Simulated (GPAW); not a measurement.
# Single-oscillator fit of the refractive index and group index of rock-salt MgS

## Problem

Rock-salt magnesium sulfide is a host for luminescent ions. The refractive index of such a host affects how much light escapes from a grain, and its group index sets the delay of a light pulse. A formula with two constants is handier for such work than a tabulated spectrum, provided that it holds at energies where it was not fitted.

The table gives the computed real part of the dielectric function, $\varepsilon_1$, at two photon energies below the absorption edge. Starting structures of one or more of the runs came from the Crystallography Open Database.

| quantity | symbol | value | unit | origin |
| --- | --- | --- | --- | --- |
| origin of the cell | $\text{cell}$ | measured (diffraction) | – | structure |
| k-point mesh of the calculation | $\mathbf{k}$ | 13×13×13 | – | setting of the run |
| Lorentzian broadening of the spectrum | $\eta$ | 0.1 | eV | setting of the run |
| least direct gap | $E_g^{dir}$ | 3.487 | eV | computed [1] |
| first photon energy | $E_a$ | 0.8782 | eV | chosen condition |
| ε₁ there | $\varepsilon_a$ | 6.2288 | – | computed [2] |
| second photon energy | $E_b$ | 1.733 | eV | chosen condition |
| ε₁ there | $\varepsilon_b$ | 6.5577 | – | computed [2] |
| photon energy of the prediction | $E_c$ | 2.624 | eV | chosen condition |
| least gap (indirect), without dipole strength at fixed ions | $E_g^{ind}$ | 2.628 | eV | computed [1] |
| static constant in the RPA with local fields | $\varepsilon_{LF}$ | 5.219 | – | computed [2] |

[1] Computed: GPAW 26.7.0, DFT, LDA, plane-wave PAW (GPAW data sets), scalar-relativistic, bands on a dense mesh at fixed density.

[2] Computed: GPAW 26.7.0, DFT, LDA, plane-wave PAW (GPAW data sets), scalar-relativistic, linear-response TDDFT, optical limit.

Constants: $hc$ = 1239.8 eV nm.

The least gap is indirect and carries no dipole strength while the ions are held fixed, so absorption in this calculation starts at the direct gap. The broadening leaves a faint tail of $\varepsilon_2$ below it. This tail is neglected, and $n^2=\varepsilon_1$ throughout.

(a) Find the energy $E_0$ and the dispersion energy $E_d$ of the single oscillator that passes through both points.

(b) Find the static limit of $n^2$, and the index and group index at the third photon energy $E_c$.

(c) Decide, from $\varepsilon_2\ge 0$ alone, on which side of the full spectrum the fitted index must lie outside the fitted interval.

## From the absorption spectrum to one oscillator

Where $\varepsilon_2=0$, the Kramers–Kronig relation gives

$$n^2-1=\frac{2}{\pi}\int\frac{E'\,\varepsilon_2(E')}{E'^2-E^2}\,dE'.$$

The model gathers all absorption into one line, $\varepsilon_2=\tfrac{\pi}{2}E_d\,\delta(E'-E_0)$. The integral then becomes the form of Wemple and DiDomenico,

$$n^2-1=\frac{E_dE_0}{E_0^2-E^2},\qquad y\equiv\frac{1}{n^2-1}=\frac{E_0}{E_d}-\frac{E^2}{E_0E_d}.$$

Thus $y$ is a straight line in $E^2$, with intercept $y_0=E_0/E_d$ and slope $-s$, where $s=1/(E_0E_d)$.

Expanding both expressions for $n^2-1$ to order $E^2$ shows what $E_0$ means:

$$E_0^2=\frac{M_{-1}}{M_{-3}},\qquad M_{-k}=\int\frac{\varepsilon_2(E')}{E'^k}\,dE'.$$

It is a mean of $E'^2$ with weight $\varepsilon_2/E'^3$. This identity is exact for a fit at vanishing photon energy and approximate for the two finite energies used here.

## The line through two points

The two ordinates are

$$y_a=\frac{1}{6.2288-1}=0.19125,\qquad y_b=\frac{1}{6.5577-1}=0.17993.$$

The slope and intercept follow:

$$s=\frac{0.19125-0.17993}{(1.733^2-0.8782^2)\ \text{eV}^2}=\frac{0.01132}{2.232\ \text{eV}^2}=0.005072\ \text{eV}^{-2},$$

$$y_0=0.19125+0.005072\times0.8782^2=0.19516.$$

The oscillator constants are therefore

$$E_0=\sqrt{\frac{y_0}{s}}=\sqrt{\frac{0.19516}{0.005072\ \text{eV}^{-2}}}=6.20\ \text{eV},$$

$$E_d=\frac{1}{\sqrt{y_0s}}=\frac{1}{\sqrt{0.19516\times0.005072\ \text{eV}^{-2}}}=31.8\ \text{eV}.$$

The ratio $E_0/E_g^{dir}=6.20/3.487=1.78$ shows that the oscillator stands for the body of the absorption, well above its onset.

The slope rests on a small difference. An error of 0.03 in only one of the two dielectric constants, about half a per cent, would move $E_0$ by 4 to 5 per cent. An error that scales $n^2-1$ equally at both energies leaves $E_0$ alone and goes wholly into $E_d$.

## Static limit, index and group index

At zero photon energy,

$$n^2(0)=1+\frac{1}{y_0}=1+\frac{1}{0.19516}=6.124.$$

This is the electronic limit. The lattice of a polar crystal also responds, and it lowers the index in the infrared at photon energies above the lattice resonance. The model leaves this out.

The third photon energy corresponds to

$$\lambda_c=\frac{hc}{E_c}=\frac{1239.8\ \text{eV nm}}{2.624\ \text{eV}}=472.5\ \text{nm}.$$

With $sE_c^2=0.005072\times2.624^2=0.03492$, the index is

$$n_c=\sqrt{1+\frac{1}{0.19516-0.03492}}=\sqrt{1+\frac{1}{0.1602}}=2.691.$$

Differentiating $n^2-1=1/(y_0-sE^2)$ gives $n\,dn/dE=(n^2-1)^2sE$, and so

$$n_g=n+E\frac{dn}{dE}=n+\frac{(n^2-1)^2\,s\,E^2}{n}.$$

Here $(n_c^2-1)^2s=(2.691^2-1)^2\times0.005072\ \text{eV}^{-2}=0.1976\ \text{eV}^{-2}$, so that

$$n_g=2.691+\frac{0.1976\times2.624^2}{2.691}=3.197.$$

## The side on which the line must miss

Let $x=E^2$, and write the true spectrum as a sum of lines with positive weights:

$$f(x)=n^2-1=\sum_j\frac{w_j}{x_j-x},\qquad y=\frac1f,\qquad y''=\frac{2f'^2-ff''}{f^3}.$$

Since $f'=\sum_j w_j/(x_j-x)^2$ and $f''=2\sum_j w_j/(x_j-x)^3$, the Cauchy–Schwarz inequality gives $f'^2\le ff''/2$. Hence $y''\le0$, with equality only for a single line.

The true $y$ is concave. Outside the two fitted points it lies below the straight line, so the fitted index is too low both towards zero energy and towards the edge. Above the second point the true curve is also steeper than the line, which makes the fitted group index too low as well.

## Comparison with the full spectrum

| quantity | by hand | reference | unit | hand value less reference |
| --- | --- | --- | --- | --- |
| index at the third energy, against the root of the computed ε₁ | 2.691 | 2.698 (a) | – | −0.0070 (−0.3 %) |
| group index, against a centred difference of the computed index curve | 3.197 | 3.256 (a) | – | −0.059 (−1.8 %) |
| static limit, against the computed ε∞ (independent particles) | 6.124 | 6.126 (a) | – | −0.0020 (−0.0 %) |
| oscillator energy, beside the highest peak of the computed ε₂ (a related, not identical, quantity) | 6.20 | 5.969 (a) | eV | +0.23 (+3.9 %) |

(a) Full calculation, as in [2].

The references for the index, the group index and the static limit come from the same independent-particle spectrum as the two inputs. The comparison therefore tests the shape of the oscillator, and all three misses have the sign that concavity requires. The static limit is low by only 0.0020. The index at $E_c$ is low by 0.3 per cent, although the photon energy is then only 0.863 eV below the direct gap.

The group index is low by 1.8 per cent. Its dispersive part, $n_g-n$, is about 0.51 in the fit and about 0.56 in the full calculation, a shortfall of about 9 per cent. Transitions near the edge gain weight as the photon energy approaches them, and one line at $E_0$ cannot reproduce that growth. The fit is thus good for the index at this distance from the edge, but noticeably poorer for pulse delay and dispersion.

The highest peak of $\varepsilon_2$ lies 0.23 eV below $E_0$. This is no error of the fit, because a weighted mean need not coincide with a maximum.

For a real crystal, the spectrum itself is the larger source of doubt. Local fields in the random-phase approximation (RPA) lower the computed static constant from 6.126 to 5.219, which is about 8 per cent in the index and far more than the fit's own miss.

The LDA gap is also too small, typically by one to two electronvolts in a wide-gap sulfide. If the absorption moves up with its dipole strengths unchanged, $E_d$ stays fixed and $E_0$ rises by roughly a quarter. At low photon energy the factor $(n^2-1)^2s$ equals $E_d/E_0^3$, so the dispersion would fall to about half. Excitons return some strength towards the edge and offset part of this. The fitted constants are therefore a compact record of the computed spectrum; for measured MgS, both the index and its dispersion are probably too high.

Measured cost of this study's runs, whether or not they are used above (GPAW, LDA, MgS, 2 atoms, cutoff 400 eV), all on 1 thread of Arm Neoverse V1, shared host:

| run | k-mesh | local-field cutoff | wall time |
| --- | --- | --- | --- |
| SCF | 7×7×7 | – | 4.8 s |
| states at fixed density | 13×13×13 | – | 39 s |
| dielectric function | 13×13×13 | 80 eV | 8.8 s |

Each time is that of one step. Some steps read the files of earlier runs, which need not all be listed here.
